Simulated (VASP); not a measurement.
# Zinc-blende CdTe: the gap opening lost when HSE06 screens long-range exchange

Zinc-blende CdTe is a solar-cell absorber, and its defect levels and band offsets are often computed with hybrid functionals. A global hybrid and HSE06 can contain the same share of exact exchange and still give different gaps, because HSE06 keeps that exchange only at short range. How much of the gap opening is lost in this way can be estimated by hand. The first attempt below contains an error, which a check exposes and which is then put right.

## The long-range part as a constant

In generalised Kohn–Sham theory a global hybrid with share α of exact exchange has the level equation

[T + v_ext + v_H + v_c + (1 − α)v_x + αK] φₙ = εₙφₙ

Here T is the kinetic energy, v_ext, v_H and v_c are the external, Hartree and correlation potentials, and v_x is semilocal exchange. With C = e²/4πε₀, the exact exchange operator is

Kφ(r) = −C ∫ ρ(r,r′) φ(r′)/|r − r′| d³r′, with ρ(r,r′) = Σⱼ φⱼ(r)φⱼ*(r′)

The sum runs over filled states of the same spin. If the orbitals are held fixed, dεₙ/dα = ⟨n|K − v_x|n⟩ does not depend on α, and the gap is linear:

E_g(α) = E_g(0) + α dE_g/dα

HSE splits the interaction,

1/r = erfc(ωr)/r + erf(ωr)/r

and keeps exact exchange for the first term only. The global hybrid therefore contains an additional α(K_LR − v_x,LR), where LR marks the long-range part. The semilocal piece v_x,LR shifts both band edges nearly alike and is neglected.

The series erf(x) = (2/√π)(x − x³/3 + …) gives, for ωr ≪ 1,

erf(ωr)/r → 2ω/√π

With this constant in place of the interaction, orthonormality does the integral:

K_LR φₙ = −C(2ω/√π) ∫ ρ(r,r′) φₙ(r′) d³r′ = −C(2ω/√π) φₙ for a filled level, and 0 for an empty one

The constant is also an upper bound. In Fourier space the lowering of any level n is

−⟨n|K_LR|n⟩ = C ∫ d³p/(2π)³ (4π/p²) exp(−p²/4ω²) Sₙ(p), with Sₙ(p) = Σⱼ |⟨j|exp(ip·r)|n⟩|²

By completeness Sₙ lies between 0 and 1. Setting it to 1 leaves

(2/π) ∫₀^∞ exp(−p²/4ω²) dp = 2ω/√π

so no level is lowered by more than C·2ω/√π, and none is raised.

| quantity | symbol | value | unit | origin |
| --- | --- | --- | --- | --- |
| k-point mesh of the calculation | k | 4×4×4 | – | setting of the run |
| k-point mesh of the PBE run | k_0 | 6×6×6 | – | setting of the run |
| band edges (direct gap): valence top, conduction bottom (fractional k) | k_v, k_c | (0, 0, 0), (0, 0, 0) | – | computed [1] |
| PBE gap | E_g(0) | 0.7658 | eV | computed [1] |
| share of exact exchange in the global hybrid | α_g | 0.25 | – | setting of the run |
| gap of that global hybrid | E_g(α_g) | 2.215 | eV | computed [2] |
| share of short-range exact exchange in HSE | α | 0.25 | – | setting of the run |
| range parameter of HSE06 | ω_6 | 0.2 | 1/Å | setting of the run |
| computed HSE06 gap, used from here on to size the hole | E_g^HSE06 | 1.578 | eV | computed [3] |

[1] Computed: VASP 6.6.1, plane waves and PAW, Kohn-Sham DFT, PBE.

[2] Computed: VASP 6.6.1, plane waves and PAW, Kohn-Sham DFT, PBE0.

[3] Computed: VASP 6.6.1, plane waves and PAW, Kohn-Sham DFT, HSE06.

Constants: e^2/4πε_0 = 14.4 eV Å; a_B = 0.52918 Å.

## First attempt

The slope of the gap with the share of exact exchange is

dE_g/dα = (2.215 − 0.7658) eV / 0.2500 = 5.797 eV

At HSE's share the global-hybrid gap is

E_g^glob = 0.7658 eV + 0.2500 × 5.797 eV = 2.215 eV

The two shares are equal, so this step returns the computed PBE0 gap and does not rely on linearity.

The long-range part lowers the filled levels by C·2ω/√π, which is taken as the loss:

L = 14.400 eV Å × 2 × 0.2000 Å⁻¹ / √π = 3.250 eV

The HSE06 gap would then be

2.215 eV − 3.250 eV ≈ −1.0 eV

## The alarm and the fault

This lies below the PBE gap of 0.7658 eV. Exact exchange opened the gap by only 2.215 − 0.7658 = 1.449 eV, and removing part of that exchange should not take away more than the whole of it had added.

The limit α → 0 locates the fault. Both hybrids then become PBE and the loss must vanish, yet the expression used for L does not contain α. The operator K_LR enters the level equation as αK_LR, since only that share of the exchange is exact. The correct law is

L_max = α (e²/4πε₀)(2ω/√π)

L_max = 0.2500 × 14.400 eV Å × 2 × 0.2000 Å⁻¹ / √π = 0.8124 eV

and the HSE06 gap with the largest loss becomes

E_g = 2.215 eV − 0.8124 eV = 1.403 eV

## The range of the exchange

The loss depends on the difference of Sₙ(p) between the valence and conduction edges. This difference is 1 at p = 0 and falls as p grows. Modelled as exp(−p²σ²/2), it corresponds to an exchange hole of Gaussian form exp(−r²/2σ²), and the integral becomes

(2/π) ∫₀^∞ exp[−p²(1/4ω² + σ²/2)] dp = (2ω/√π)/√(1 + 2ω²σ²)

The share of the largest loss that occurs is thus q = 1/√(1 + 2ω²σ²). The computed HSE06 gap fixes it:

q = (2.215 − 1.578) eV / 0.8124 eV = 0.784

σ = √[(1/q² − 1)/2]/ω = √[(1/0.784² − 1)/2] / 0.2000 Å⁻¹ = 2.8 Å

This is about five Bohr radii. The product ωσ is about 0.6, so the condition ωr ≪ 1 is only loosely met.

Of the opening of 1.449 eV, the constant allows a loss of at most 0.8124 eV, or 56 %. The loss between the two computed gaps is 2.215 − 1.578 = 0.637 eV, or 44 %.

| quantity | by hand | reference | unit | hand value less reference |
| --- | --- | --- | --- | --- |
| HSE06 gap with the largest loss, against the HSE06 calculation | 1.403 | 1.578 (a) | eV | −0.175 (−11.1 %) |

(a) Full calculation, as in [3].

## How far to trust it

The reference is itself a computed gap, at the HSE06 level. The estimate lies 0.175 eV below it, on the side expected from the bound when the orbitals are held fixed and the semilocal part is neglected: a hole of finite range feels less than the full constant. The Gaussian correction is no second test, because σ was obtained from the same HSE06 gap and would simply return it.

The size of the miss is less secure than its sign. Unscreened exchange converges slowly with the k mesh, and the PBE0 run used 4×4×4 points. The difficulty sits at p → 0, where Sₙ is 1 for filled and 0 for empty levels, so an error there goes straight into the gap. An error of 0.1 eV in the PBE0 gap, taken as an example, would shift the estimate by the same amount and q by about 0.1. Since dσ/dq = −1/(2ω²σq³), roughly −9 Å here, σ would move by about 1 Å in the opposite direction.

For this reason, and because σ also contains the conduction edge, it should not be read as a measure of how covalent the valence states of CdTe are. Spin–orbit coupling, strong in a telluride, would lower all three gaps by similar amounts and largely drop out of the loss.

In general the constant fails when ωσ is no longer small. It grows without limit as ω increases, while the true loss levels off.

The next better calculation would evaluate K_LR at the two band edges with the actual orbitals, on a denser k mesh. Replacing the constant in this way can only reduce the estimated loss of exact exchange, and so raise the estimated HSE06 gap.

Measured cost of this study's runs, whether or not they are used above (VASP, SCF and bands, CdTe, 2 atoms, cutoff 350 eV), all on 4 MPI ranks of Intel Xeon Platinum 8259CL at 2.50GHz (Skylake/Cascade Lake), shared host:

| level | k-mesh | wall time |
| --- | --- | --- |
| PBE | 6×6×6 | 12 s |
| HSE06 | 4×4×4 | 3.9 min |
| PBE0 | 4×4×4 | 3.6 min |

[Starting structures of one or more of these runs were taken from the Crystallography Open Database.]
